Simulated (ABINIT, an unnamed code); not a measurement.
# Ho (P6_3/mmc): electron-phonon coupling, part 5 of 6

Wanted: the coupling constant λ of Ho (P6_3/mmc) at ambient pressure.

ABINIT 10.8.3; DFT PBE, scalar-relativistic, plane waves, PseudoDojo norm-conserving, 4f in core pseudopotentials.

So far, electron-phonon coupling constant: step 10 (electron-phonon sums) 0.827. Also logarithmic mean frequency weighted by the coupling (K): step 10 106. The relaxed cell has a = 3.584, c = 5.599 Å (conventional setting).

**11. Electron-phonon sums**

The same sum with Gaussians of 0.14 eV shows how far λ hangs on the way of summing.

Input file eph.abi:

```
# electron-phonon driver
optdriver 7
eph_task 1
getwfk_filepath "nscfo_WFK"
getddb_filepath "all_DDB"
getdvdb_filepath "all_DVDB"
ddb_ngqpt 4 4 2
eph_intmeth 1
eph_fsmear 0.005
eph_fsewin 0.15
symdynmat 0
dipdip 0
dipquad 0
quadquad 0
ph_ngqpt 12 12 12
ph_nqshift 1
ph_qshift 0.0 0.0 0.0
ph_intmeth 1
ph_smear 3.0 meV
ph_ndivsm 8
ph_nqpath 8
ph_qpath 
    0.0 0.0 0.0
    0.5 0.0 0.0
    0.33333333 0.33333333 0.0
    0.0 0.0 0.0
    0.0 0.0 0.5
    0.5 0.0 0.5
    0.33333333 0.33333333 0.5
    0.0 0.0 0.5
prtphdos 0

# basis, mesh and filling
ecut 21.0
ngkpt 24 24 12
nshiftk 1
shiftk 0.0 0.0 0.0
istwfk *1
occopt 7
tsmear 0.01
nband 18
nstep 100
diemac 1000000.0
prtebands 0
prtgsr 0

# cell and atoms
acell 3*1.0 Angstrom
rprim 
    3.583621872 0.0 0.0
    -1.791810936 3.103507578 0.0
    0.0 0.0 5.598868385
ntypat 1
znucl 67
natom 2
typat 1 1
xred 
    1/3 2/3 0.25
    2/3 1/3 0.75
pp_dirpath "./pseudo"
pseudos "Ho.upf"
```

Run with:

```bash
> OMP_NUM_THREADS=1 mpirun -n 16 abinit eph.abi > eph.log
```

eph.abo, the main output file:

```text
[banners, grids, parts of the stress and lines that vanish by symmetry left out]
- input  file    -> eph.abi
- output file    -> eph.abo
- root for input  files -> ephi
- root for output files -> epho

 Symmetries : space group P6_3/m m c (#194); Bravais hP (primitive hexag.)
================================================================================
 Values of the parameters that define the memory need of the present run
     intxc =       0    ionmov =       0      iscf =       7    lmnmax =       7
     lnmax =       7     mgfft =      45  mpssoang =       4    mqgrid =    3001
     natom =       2  nloc_mem =       1    nspden =       1   nspinor =       1
    nsppol =       1      nsym =      24    n1xccc =    2501    ntypat =       1
    occopt =       7   xclevel =       2
-    mband =          18        mffmem =           1         mkmem =          27
       mpw =        1956          nfft =       40500          nkpt =         427
================================================================================
================================================================================

--------------------------------------------------------------------------------
------------- Echo of variables that govern the present computation ------------
--------------------------------------------------------------------------------
-
- outvars: echo of selected default values
-   iomode0 =  0 , fftalg0 =312 , wfoptalg0 =  0
-
- outvars: echo of global parameters not present in the input file
-  max_nthreads =    1
-
 -outvars: echo values of preprocessed input variables --------
            acell      1.8897261259E+00  1.8897261259E+00  1.8897261259E+00 Bohr
              amu      1.64930320E+02
        ddb_ngqpt        4    4    2
           dipdip           0
          dipquad           0
             ecut      2.10000000E+01 Hartree
       eph_fsewin      1.50000000E-01 Hartree
       eph_fsmear      5.00000000E-03 Hartree
      eph_intmeth           1
-          fftalg         312
           istwfk        1    0    0    0    0    0    0    0    0    0
                         0    0    1    0    0    0    0    0    0    0
                         0    0    0    0    0    0    0    0    0    0
                         0    0    0    0    0    0    0    0    0    0
                         0    0    0    0    0    0    0    0    0    0
                       outvar_i_n : Printing only first  50 k-points.
              ixc     -101130
              kpt      0.00000000E+00  0.00000000E+00  0.00000000E+00
                       4.16666667E-02  0.00000000E+00  0.00000000E+00
                       8.33333333E-02  0.00000000E+00  0.00000000E+00
                       1.25000000E-01  0.00000000E+00  0.00000000E+00
                       [...]
                       outvar_i_n : Printing only first  50 k-points.
         kptrlatt       24    0    0      0   24    0      0    0   12
          kptrlen      1.26963934E+02
P           mkmem          27
            natom           2
            nband          18
            ngfft          30      30      45
             nkpt         427
            nstep         100
             nsym          24
           ntypat           1
              occ      2.000000  2.000000  2.000000  2.000000  2.000000  2.000000
                       2.000000  2.000000  2.000000  2.000000  2.000000  0.000000
                       0.000000  0.000000  0.000000  0.000000  0.000000  0.000000
                       2.000000  2.000000  2.000000  2.000000  2.000000  2.000000
                       [...]
                       prtocc : prtvol=0, do not print more k-points.
           occopt           7
        optdriver           7
       ph_intmeth        1
        ph_ndivsm           8
         ph_ngqpt       12   12   12
        ph_nqpath           8
         ph_smear      1.10247967E-04 Hartree
        prtebands           0
           prtgsr           0
         prtphdos           0
         quadquad           0
            rprim      3.5836218720E+00  0.0000000000E+00  0.0000000000E+00
                      -1.7918109360E+00  3.1035075780E+00  0.0000000000E+00
                       0.0000000000E+00  0.0000000000E+00  5.5988683850E+00
          spgroup         194
        symdynmat        0
           symrel      1  0  0   0  1  0   0  0  1      -1  0  0   0 -1  0   0  0 -1
                       0  1  0   1  0  0   0  0  1       0 -1  0  -1  0  0   0  0 -1
                       1  1  0  -1  0  0   0  0  1      -1 -1  0   1  0  0   0  0 -1
                      -1  0  0   1  1  0   0  0  1       1  0  0  -1 -1  0   0  0 -1
                       [...]
            tnons      0.0000000  0.0000000  0.0000000    -0.0000000  0.0000000  0.0000000
                      -0.0000000  0.0000000  0.5000000     0.0000000  0.0000000  0.5000000
                      -0.0000000  0.0000000  0.5000000     0.0000000  0.0000000  0.5000000
                       0.0000000  0.0000000  0.0000000    -0.0000000  0.0000000  0.0000000
                       [...]
            typat      1  1
              wtk        0.00014    0.00087    0.00087    0.00087    0.00087    0.00087
                         0.00087    0.00087    0.00087    0.00087    0.00087    0.00087
                         0.00043    0.00087    0.00174    0.00174    0.00174    0.00174
                         0.00174    0.00174    0.00174    0.00174    0.00174    0.00174
                       [...]
                       outvars : Printing only first  50 k-points.
           xangst      9.0357600970E-17  2.0690050520E+00  1.3997170962E+00
                       1.7918109360E+00  1.0345025260E+00  4.1991512887E+00
            xcart      1.7075111923E-16  3.9098529014E+00  2.6450819657E+00
                       3.3860319384E+00  1.9549264507E+00  7.9352458970E+00
             xred      3.3333333333E-01  6.6666666667E-01  2.5000000000E-01
                       6.6666666667E-01  3.3333333333E-01  7.5000000000E-01
            znucl       67.00000

================================================================================

 chkinp: Checking input parameters for consistency.

================================================================================
== DATASET  1 ==================================================================
-   mpi_nproc: 16, omp_nthreads: 1 (-1 if OMP is not activated)

--- !DatasetInfo
iteration_state: {dtset: 1, }
dimensions: {natom: 2, nkpt: 427, mband: 18, nsppol: 1, nspinor: 1, nspden: 1, mpw: 1956, }
cutoff_energies: {ecut:  21.0, pawecutdg:  -1.0, }
electrons: {nelect:   2.20000000E+01, charge:   0.00000000E+00, occopt:   7.00000000E+00, tsmear:   1.00000000E-02, }
meta: {optdriver: 7, eph_task: 1, }
...

 mkfilename: getwfk from: nscfo_WFK

 mkfilename: getddb from: all_DDB

 mkfilename: getdvdb from: all_DVDB

- Reading GS states from WFK file: nscfo_WFK
- Reading DDB from file: all_DDB
- Reading DVDB from file: all_DVDB

  ==== Info on the Cryst% object ====
 Real(R)+Recip(G) space primitive vectors, cartesian coordinates (Bohr,Bohr^-1):
 R(1)=  6.7720639  0.0000000  0.0000000  G(1)=  0.1476655  0.0852547  0.0000000
 R(2)= -3.3860319  5.8647794  0.0000000  G(2)=  0.0000000  0.1705094  0.0000000
 R(3)=  0.0000000  0.0000000 10.5803279  G(3)=  0.0000000  0.0000000  0.0945150
 Unit cell volume ucvol=  4.2021529E+02 bohr^3
 Angles (23,13,12)=  9.00000000E+01  9.00000000E+01  1.20000000E+02 degrees
 Time-reversal symmetry is present
 Reduced atomic positions [iatom, xred, symbol]:
    1)    0.3333333  0.6666667  0.2500000  Ho
    2)    0.6666667  0.3333333  0.7500000  Ho

 DDB file with 8 blocks has been read.
- Cannot find dielectric tensor and Born effective charges in DDB file: all_DDB
 Values initialized with zeros.
- Cannot find quadrupole tensor in DDB file: all_DDB
 Values initialized with zeros.
       Homogeneous q point set in the B.Z.
 Grid q points  :       32
  1)   0.00000000E+00  0.00000000E+00  0.00000000E+00
  2)   2.50000000E-01  0.00000000E+00  0.00000000E+00
  3)   5.00000000E-01  0.00000000E+00  0.00000000E+00
  4)  -2.50000000E-01  0.00000000E+00  0.00000000E+00
  5)   0.00000000E+00  2.50000000E-01  0.00000000E+00
  6)   2.50000000E-01  2.50000000E-01  0.00000000E+00
  7)   5.00000000E-01  2.50000000E-01  0.00000000E+00
  8)  -2.50000000E-01  2.50000000E-01  0.00000000E+00
  9)   0.00000000E+00  5.00000000E-01  0.00000000E+00
 10)   2.50000000E-01  5.00000000E-01  0.00000000E+00
 11)   5.00000000E-01  5.00000000E-01  0.00000000E+00
 12)  -2.50000000E-01  5.00000000E-01  0.00000000E+00
 13)   0.00000000E+00 -2.50000000E-01  0.00000000E+00
 14)   2.50000000E-01 -2.50000000E-01  0.00000000E+00
[...]
26)   2.50000000E-01  5.00000000E-01  5.00000000E-01
 27)   5.00000000E-01  5.00000000E-01  5.00000000E-01
 28)  -2.50000000E-01  5.00000000E-01  5.00000000E-01
 29)   0.00000000E+00 -2.50000000E-01  5.00000000E-01
 30)   2.50000000E-01 -2.50000000E-01  5.00000000E-01
 31)   5.00000000E-01 -2.50000000E-01  5.00000000E-01
 32)  -2.50000000E-01 -2.50000000E-01  5.00000000E-01

 The interatomic forces have been obtained

--- Pseudopotential description ------------------------------------------------
- pspini: atom type   1  psp file is ./pseudo/Ho.upf

   1.22149356E+03                                ecore*ucvol(ha*bohr**3)
--------------------------------------------------------------------------------

 Linear tetrahedron method.
 Mesh step:  10.0 (meV) with npts: 6110
 From emin: -46.8 to emax:  14.3 (eV)
 Number of k-points in the IBZ: 427
 Fermi level:   6.60060046E+00 (eV)
 Total electron DOS at Fermi level in states/eV:   3.57813261E+00
 Total number of electrons at eF:   22.0

- Writing electron DOS to file: epho_EDOS

 ==== Fermi surface info ====
 FS integration done with gaussian method and broadening:  0.1 (meV)
 Total number of k-points in the full mesh: 6912
 For spin: 1
    Number of BZ k-points close to the Fermi surface: 6912 [100.0 %]
    Maximum number of bands crossing the Fermi level: 10
    min band: 9
    Max band: 18

 q-point =    0.000000E+00    0.000000E+00    0.000000E+00
 Mode number    Frequency (Ha)  Linewidth (Ha)  Lambda(q,n)
    1        0.000000E+00    0.000000E+00    0.000000E+00
    2        0.000000E+00    0.000000E+00    0.000000E+00
    3        0.000000E+00    0.000000E+00    0.000000E+00
    4        2.977269E-04    7.388318E-06    2.724912E-01
    5        2.977269E-04    7.388336E-06    2.724918E-01
    6        5.052192E-04    5.379757E-06    6.890426E-02

 q-point =    2.500000E-01    0.000000E+00    0.000000E+00
 Mode number    Frequency (Ha)  Linewidth (Ha)  Lambda(q,n)
    1        1.925022E-04    1.183213E-06    1.043841E-01
    2        1.978801E-04    1.093291E-06    9.127979E-02
    3        3.170973E-04    3.761480E-06    1.222972E-01
    4        3.635034E-04    4.584936E-06    1.134382E-01
    5        4.010537E-04    6.279177E-06    1.276264E-01
    6        5.030528E-04    2.872633E-06    3.711044E-02

 q-point =    5.000000E-01    0.000000E+00    0.000000E+00
 Mode number    Frequency (Ha)  Linewidth (Ha)  Lambda(q,n)
    1        2.555296E-04    1.660172E-06    8.312156E-02
    2        2.987126E-04    2.479271E-06    9.083643E-02
[...]
q-point =    2.500000E-01    2.500000E-01    0.000000E+00
 Mode number    Frequency (Ha)  Linewidth (Ha)  Lambda(q,n)
[...]
q-point =    0.000000E+00    0.000000E+00    5.000000E-01
 Mode number    Frequency (Ha)  Linewidth (Ha)  Lambda(q,n)
[...]
q-point =    2.500000E-01    0.000000E+00    5.000000E-01
 Mode number    Frequency (Ha)  Linewidth (Ha)  Lambda(q,n)
[...]
q-point =    5.000000E-01    0.000000E+00    5.000000E-01
 Mode number    Frequency (Ha)  Linewidth (Ha)  Lambda(q,n)
[...]
6        4.596974E-04    5.664362E-06    8.762940E-02

 q-point =    2.500000E-01    2.500000E-01    5.000000E-01
 Mode number    Frequency (Ha)  Linewidth (Ha)  Lambda(q,n)
    1        2.441930E-04    5.034940E-06    2.760393E-01
    2        2.441930E-04    5.034941E-06    2.760394E-01
    3        4.064705E-04    4.383619E-06    8.673966E-02
    4        4.064705E-04    4.383619E-06    8.673966E-02
    5        4.663682E-04    4.030516E-06    6.058230E-02
    6        4.663682E-04    4.030515E-06    6.058229E-02

 lambda=   0.6468

== END DATASET(S) ==============================================================
================================================================================

 -outvars: echo values of variables after computation
            acell      1.8897261259E+00  1.8897261259E+00  1.8897261259E+00 Bohr
           etotal      0.0000000000E+00
            fcart      0.0000000000E+00  0.0000000000E+00  0.0000000000E+00
           strten      0.0000000000E+00  0.0000000000E+00  0.0000000000E+00
================================================================================
```

Read from the output:

```
electron-phonon coupling constant                   : 0.6468
logarithmic mean frequency weighted by the coupling : 102.1 K
```

Couplings of single modes at the solved wavevectors; frequencies and widths converted from Hartree. Mode couplings, the first 40 of 45 rows:

```csv
q (fractions),mode,frequency (cm⁻¹),lambda,linewidth (GHz)
0 0 0,4,65.3,0.2725,48.61
0 0 0,5,65.3,0.2725,48.61
0 0 0,6,110.9,0.0689,35.4
0.25 0 0,1,42.2,0.1044,7.79
0.25 0 0,2,43.4,0.0913,7.19
0.25 0 0,3,69.6,0.1223,24.75
0.25 0 0,4,79.8,0.1134,30.17
0.25 0 0,5,88,0.1276,41.32
0.25 0 0,6,110.4,0.0371,18.9
0.5 0 0,1,56.1,0.0831,10.92
0.5 0 0,2,65.6,0.0908,16.31
0.5 0 0,3,89.9,0.1336,45.07
0.5 0 0,4,99.8,0.0469,19.54
0.5 0 0,5,101.9,0.072,31.27
0.5 0 0,6,102.2,0.036,15.71
0.25 0.25 0,1,67.3,0.1229,23.25
0.25 0.25 0,2,71,0.1217,25.6
0.25 0.25 0,3,77.6,0.1467,36.88
0.25 0.25 0,4,96.3,0.1099,42.6
0.25 0.25 0,5,97.8,0.0562,22.45
0.25 0.25 0,6,99.4,0.0884,36.49
0 0 0.5,1,47.6,0.0644,6.1
0 0 0.5,2,47.6,0.0644,6.1
0 0 0.5,3,47.6,0.0644,6.1
0 0 0.5,4,47.6,0.0644,6.1
0 0 0.5,5,82,0.1025,28.8
0 0 0.5,6,82,0.1025,28.8
0.25 0 0.5,1,63.5,0.1038,17.49
0.25 0 0.5,2,63.5,0.1038,17.49
0.25 0 0.5,3,63.7,0.1308,22.16
0.25 0 0.5,4,63.7,0.1308,22.16
0.25 0 0.5,5,94.4,0.0626,23.3
0.25 0 0.5,6,94.4,0.0626,23.3
0.5 0 0.5,1,67.2,0.172,32.44
0.5 0 0.5,2,67.2,0.172,32.44
0.5 0 0.5,3,76.4,0.0959,23.4
0.5 0 0.5,4,76.4,0.0959,23.4
0.5 0 0.5,5,100.9,0.0876,37.27
0.5 0 0.5,6,100.9,0.0876,37.27
0.25 0.25 0.5,1,53.6,0.276,33.13
```

The run also writes an interpolated α²F; it is smeared by 3 meV, which distorts soft spectra, and is not used here.

λ sums to 0.65 on the q mesh, where the acoustic modes at Γ count as zero, against 0.83 by tetrahedra; the strongest single coupling, 0.28, is that of mode 1 at q = (0.25 0.25 0.5).

**12. Electron-phonon sums**

The same sum with Gaussians of 0.27 eV shows how far λ hangs on the way of summing.

Edit eph.abi of step 11 so:

```diff
@@ -8,3 +8,3 @@
 eph_intmeth 1
-eph_fsmear 0.005
+eph_fsmear 0.01
 eph_fsewin 0.15
```

eph.abo, the main output file:

```text
[banners, grids, parts of the stress and lines that vanish by symmetry left out]
- input  file    -> eph.abi
- output file    -> eph.abo
- root for input  files -> ephi
[...]
Symmetries : space group P6_3/m m c (#194); Bravais hP (primitive hexag.)
[...]
mpw =        1956          nfft =       40500          nkpt =         427
[...]
== DATASET  1 ==================================================================
[...]
cutoff_energies: {ecut:  21.0, pawecutdg:  -1.0, }
[...]
Total number of k-points in the full mesh: 6912
[...]
lambda=   0.5174
[...]
fcart      0.0000000000E+00  0.0000000000E+00  0.0000000000E+00
           strten      0.0000000000E+00  0.0000000000E+00  0.0000000000E+00
================================================================================

[key lines of the parts left out:]
Fermi level:   6.60060046E+00 (eV)
```

This step gave:

| Item | Value |
| --- | --- |
| electron-phonon coupling constant | 0.5174 |
| logarithmic mean frequency weighted by the coupling | 102.7 K |

Couplings of single modes at the solved wavevectors; frequencies and widths converted from Hartree. Mode couplings, the first 40 of 45 rows:

```csv
q (fractions),mode,frequency (cm⁻¹),lambda,linewidth (GHz)
0 0 0,4,65.3,0.1454,25.94
0 0 0,5,65.3,0.1454,25.94
0 0 0,6,110.9,0.0551,28.3
0.25 0 0,1,42.2,0.0834,6.22
0.25 0 0,2,43.4,0.0775,6.11
0.25 0 0,3,69.6,0.0755,15.28
0.25 0 0,4,79.8,0.0859,22.85
0.25 0 0,5,88,0.0993,32.15
0.25 0 0,6,110.4,0.0358,18.23
0.5 0 0,1,56.1,0.0999,13.13
0.5 0 0,2,65.6,0.097,17.41
0.5 0 0,3,89.9,0.1098,37.04
0.5 0 0,4,99.8,0.0362,15.07
0.5 0 0,5,101.9,0.0616,26.74
0.5 0 0,6,102.2,0.0396,17.28
0.25 0.25 0,1,67.3,0.1028,19.44
0.25 0.25 0,2,71,0.0947,19.93
0.25 0.25 0,3,77.6,0.1057,26.57
0.25 0.25 0,4,96.3,0.081,31.39
0.25 0.25 0,5,97.8,0.0537,21.45
0.25 0.25 0,6,99.4,0.0693,28.61
0 0 0.5,1,47.6,0.0542,5.13
0 0 0.5,2,47.6,0.0542,5.13
0 0 0.5,3,47.6,0.0542,5.13
0 0 0.5,4,47.6,0.0542,5.13
0 0 0.5,5,82,0.0654,18.38
0 0 0.5,6,82,0.0654,18.38
0.25 0 0.5,1,63.5,0.0775,13.06
0.25 0 0.5,2,63.5,0.0775,13.06
0.25 0 0.5,3,63.7,0.1058,17.92
0.25 0 0.5,4,63.7,0.1058,17.92
0.25 0 0.5,5,94.4,0.0513,19.08
0.25 0 0.5,6,94.4,0.0513,19.08
0.5 0 0.5,1,67.2,0.1459,27.5
0.5 0 0.5,2,67.2,0.1459,27.5
0.5 0 0.5,3,76.4,0.0787,19.2
0.5 0 0.5,4,76.4,0.0787,19.2
0.5 0 0.5,5,100.9,0.0826,35.12
0.5 0 0.5,6,100.9,0.0826,35.12
0.25 0.25 0.5,1,53.6,0.2128,25.54
```

The run also writes an interpolated α²F; it is smeared by 3 meV, which distorts soft spectra, and is not used here.

λ sums to 0.52 on the q mesh, where the acoustic modes at Γ count as zero, against 0.83 by tetrahedra; the strongest single coupling, 0.21, is that of mode 1 at q = (0.25 0.25 0.5).

**13. The ways of summing compared**

On a dense enough mesh, tetrahedra and narrow Gaussians give the same coupling.

λ by way of summing:

```csv
Fermi-surface sums,lambda (q mesh),ω_log (K)
tetrahedra,0.827,106.2
Gaussian 0.005 Ha,0.6468,102.1
Gaussian 0.01 Ha,0.5174,102.7
```

On the q mesh λ spans 0.52 to 0.83, so the value hangs on the way of summing and is not settled.

[end of part 5 of 6]

[Host names and launcher messages were left out of these logs when they were recorded.]

[Logs are printed without paths, hosts, clocks, repeated set-up lines and the standing remarks that a program may print on its own settings, such as how far it seeks lower states.]

[Hosts, paths, dates, database ids (printed as entryN), source tags and the programs' standing remarks are cut or masked in the printed files.]
